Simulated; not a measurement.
# Optical spectrum of BAs, level by level, part 2 of 2

Settings are changed, step by step, from a base run on BAs.

DFT, PBE, plane-wave PAW, default files, scalar-relativistic, independent-particle optical response without local fields.

So far, electronic dielectric constant ε∞, mean over x, y and z (by symmetry where fewer were run): step 2 (spectrum) 10.1.

In doubt: masses and optical values from hybrid runs of this build are listed as unsure, which bears on optical spectra.

## (6) Functional r2SCAN

r2SCAN is a meta-GGA; through the kinetic-energy density it tends to open gaps somewhat over a GGA.

This step: DFT, r2SCAN, plane-wave PAW, default files, scalar-relativistic, independent-particle optical response without local fields.

The input, input.yaml:

```yaml
crystal:
  lattice:
    - [0.0, 2.3885, 2.3885]
    - [2.3885, 0.0, 2.3885]
    - [2.3885, 2.3885, 0.0]
  atoms:
    - { symbol: As, position: [0.75, 0.75, 0.75] }
    - { symbol: B, position: [0.0, 0.0, 0.0] }
kpoints:
  mp_grid: { grid: [8, 8, 8] }
scf:
  occupations: { method: fixed }
hamiltonian:
  xc: r2scan
  pseudopotentials: { kind: paw }
output:
  optics:
    e_range: [0, 20]
    de: 0.05
    sigma: 0.15
    nscf_kmesh: { grid: [10, 10, 10] }
    bands: { spectra_wanted_up_to: 20 }
```

Started as:

```console
$ dft run input.yaml --threads 4 --pin off --max-ram 8192MiB --backend cpu --events-out ev --progress --plain --runs-dir out
```

Numbers of over 12 decimals in the logs are rounded to 6 here.

Output:

```text
[...]
Crystal: 2 atoms, lattice volume = 27.252 Å³
Basis set: ecut = 500 eV, 701 PW (Γ), exchange–correlation on 100×100×100 points (64 copies of the dense FFT grid, shifted against one another)
Bands: 13, of which v1, the nominal top of the filled ones, is band 9 counted from 1 (8 counted from 0)
[...]
k-points: 29 of 512 (time reversal used)
[...]
SCF 1 converged in 9 iterations: F = -5021.339366 eV  dr2 = 3.37e-14
[...]
SCF converged after 9 iterations
Free energy (F): -5021.339366 eV
[...]
Fermi energy:    11.038714 eV
[...]
(head of the table of spectra)
# eps_inf(xx yy zz) = 9.314970 9.314970 9.314970
# eps_inf_bands = all
# eps_inf_summed_bands(xx yy zz) = 9.277551 9.277551 9.277551
# eps_inf_completed(xx yy zz) = 9.314970 9.314970 9.314970
# k_sum = mesh_cells
# eps2_relative_error = 0.0021
# eps_inf_relative_error = 0.0037
# f_sum_n_eff(xx yy zz) = 8.982886 8.982886 8.982886 of n_electrons = 18.000000
# f_sum_n_eff_momentum_only(xx yy zz) = 7.877773 7.877773 7.877773
# n_bands = 25
# n_bands_set_by = photon_energy
# valid_up_to_ev = 32.480679
# evaluated_top_ev = 75.950000
# all_electron_strengths = true
# band_completion = completed
# lanczos_steps = 6
# wanted_up_to_ev = 20.000000
# change_inside_cells = 0.0001 (estimated)
```

The job ended after 5.5 s (4 threads of Intel Xeon Platinum 8488C (Sapphire Rapids), shared host; peak memory 0.72 GiB; 20 s of CPU time).

Read-outs, printed or worked out from the files:

| Item | Value |
| --- | --- |
| electronic dielectric constant ε∞, mean over x, y and z (by symmetry where fewer were run) | 9.315 |
| absorption onset, first axis (α over 10⁴ cm⁻¹, or the direct gap if that lies higher) | 3.442 eV |
| main peak of Im epsilon, first axis | 6.029 eV |
| photocurrent from vertical transitions in a film 500 nm thick on a perfect mirror (two passes), AM1.5G, no front reflection, all carriers collected | 0.5302 mA/cm² |
| least direct gap on the mesh | 3.442 eV |
| spectra valid up to | 32.48 eV |
| program's estimate of the k-sum error in Im epsilon | 0.21 % |
| electrons in the f-sum | 8.983 |

The runs together. Im ε against photon energy; read off at these points:

```
photon energy (eV)  base run  functional r2SCAN
              2.50         0                  0
              3.00   0.00697                  0
              3.50      3.85               1.45
              4.00      8.67               5.18
              4.50      14.9               9.18
              5.00      17.8               14.6
              5.50      38.5               17.2
              5.60      43.2               18.3
              6.00      19.8               40.2
              6.50      14.8               17.6
              7.00      11.3               14.5
              7.50      8.49               10.3
              8.00      5.96               8.05
              8.50      4.46               5.72
              9.00      3.43               4.33
              9.50      2.73               3.37
             10.00      2.22               2.70
             10.50      1.73               2.21
             11.00      1.90               1.80
             11.50      1.59               1.86
             12.00      1.32               1.64
             12.50      1.24               1.35
             13.00      1.17               1.24
             13.50      1.01               1.19
             14.00     0.881               1.04
             14.50     0.797              0.890
             15.00     0.743              0.805
             15.50     0.639              0.724
             16.00     0.528              0.680
             16.50     0.512              0.590
             17.00     0.498              0.475
             17.50     0.440              0.469
             18.00     0.406              0.462
             18.50     0.398              0.407
             19.00     0.382              0.386
             19.50     0.358              0.366
             20.00     0.272              0.345
```

ε∞ goes from 10.1 to 9.31, the least direct gap goes from 3.28 to 3.44 eV, the onset goes from 3.28 to 3.44 eV and the main peak goes from 5.59 to 6.03 eV, at 1.5 times the base run's time.

## (7) Static response with local fields, r2SCAN

Perturbation theory gives the static response with local fields and the functional's kernel, and it needs no empty bands.

This step: DFT, r2SCAN, plane-wave PAW, default files, scalar-relativistic, static field response by perturbation theory with local fields.

input.yaml, the sections that differ from step 6:

```yaml
dielectric: {}
# crystal, kpoints, scf, hamiltonian: as in step 6
# output: removed
```

Output:

```text
[...]
Crystal: 2 atoms, lattice volume = 27.252 Å³
Basis set: ecut = 500 eV, 701 PW (Γ), exchange–correlation on 100×100×100 points (64 copies of the dense FFT grid, shifted against one another)
Bands: 13, of which v1, the nominal top of the filled ones, is band 9 counted from 1 (8 counted from 0)
[...]
k-points: 95 of 512 (irreducible under 4 space group operations, time reversal used)
[...]
SCF 1 converged in 8 iterations: F = -5021.339366 eV  dr2 = 1.24e-11
[...]
DFPT response loops at Γ: preconditioner auto → none (the input reference at scf.mixing.eps_inf says where Resta's filter doesn't serve); β = 0.50; Broyden in place of MSR1
[...]
Bands: 10, of which v1, the nominal top of the filled ones, is band 9 counted from 1 (8 counted from 0)
k-points: 60 of 512 (irreducible under 6 space group operations, time reversal used)
[...]
SCF 1 converged in 3 iterations: F = -5021.341260 eV  dr2 = 3.56e-8
[...]
SCF converged after 8 iterations
Free energy (F): -5021.339366 eV
[...]
Fermi energy:    11.038712 eV
[...]
ε∞ (high-frequency dielectric tensor):
[...]
solved inside a basis spanned on kpoints, on 8×8×8 k-points, its susceptibility summed on 12×12×12: ε∞ is read to err by 3.2e-2, Z* by 1.5e-2 e (field_mesh: kpoints solves on kpoints); Z* is corrected for what the basis lacks
```

Run time: 15 s. Hardware: 4 threads; peak memory 0.78 GiB.

Read-outs, printed or worked out from the files:

* electronic dielectric constant ε∞, mean over x, y and z (by symmetry where fewer were run): 9.302

ε∞ with local fields:

```
9.30 0.00 0.00
0.00 9.30 0.00
0.00 0.00 9.30
```

Diagonal elements. Born, by row:

```
atom  Z*xx (e)  Z*yy (e)  Z*zz (e)
 As1     0.385     0.385     0.385
  B2    -0.385    -0.385    -0.385
```

The ε∞ with local fields is isotropic, 9.30.

## (8) Cost and result

Missteps, static runs and runs along another axis are left out of this table.

Times are for 4 threads of Intel Xeon Platinum 8488C (Sapphire Rapids), shared host. Results by setting:

```
no.                                                        run  electronic dielectric constant ε∞, mean over x, y and z (by symmetry where fewer were run)  least direct gap on the mesh (eV)     time  memory (GiB)
  1                                                   spectrum                                                                                       10.10                              3.281    3.6 s          0.65
  2  base functional on a coarse mesh, 8×8×8 (k not converged)                                                                                       10.49                              3.278    1.2 s          0.41
  3                             hybrid HSE06 (k not converged)                                                                                       8.391                              4.118  4.2 min           1.1
  4                                             functional LDA                                                                                       10.24                              3.253    3.6 s          0.66
  5                                          functional r2SCAN                                                                                       9.315                              3.442    5.5 s          0.72
```

## (9) Results

```
electronic dielectric constant ε∞, mean over x, y and z (by symmetry where fewer were run) (independent particles)                                  : 10.1
absorption onset, first axis (α over 10⁴ cm⁻¹, or the direct gap if that lies higher)                                                               : 3.28 eV
main peak of Im epsilon, first axis                                                                                                                 : 5.59 eV
photocurrent from vertical transitions in a film 500 nm thick on a perfect mirror (two passes), AM1.5G, no front reflection, all carriers collected : 0.865 mA/cm²
electronic dielectric constant ε∞, mean over x, y and z (by symmetry where fewer were run) (static response with local fields, r2SCAN)              : 9.30
```

**Reading.** ε∞ moves most in “hybrid HSE06, against base functional on a coarse mesh, 8×8×8” (-20 %), “functional r2SCAN” (-8 %) and “functional LDA” (+1 %). Lines 0.15 eV wide carry a tail of absorption under the direct gap, past the threshold already at 3.16 eV. Across the runs of step 8 the electronic dielectric constant ε∞, mean over x, y and z (by symmetry where fewer were run) runs from 8.39 (hybrid HSE06 (k not converged)) to 10.5 (base functional on a coarse mesh, 8×8×8 (k not converged)), while the wall time spans a factor of 216. In the base spectrum excitons and phonon-assisted transitions are missing, and so are local fields; PBE gaps are as a rule too small, which pulls the onset down and ε∞ up. In the base run ε includes the program's bounded estimate of what the bands above those summed add.

[Logs are printed without paths, hosts, clocks, repeated set-up lines and the standing remarks that a program may print on its own settings, such as how far it seeks lower states.]

[Hosts, paths, dates, database ids (printed as entryN), source tags and the programs' standing remarks are cut or masked in the printed files.]
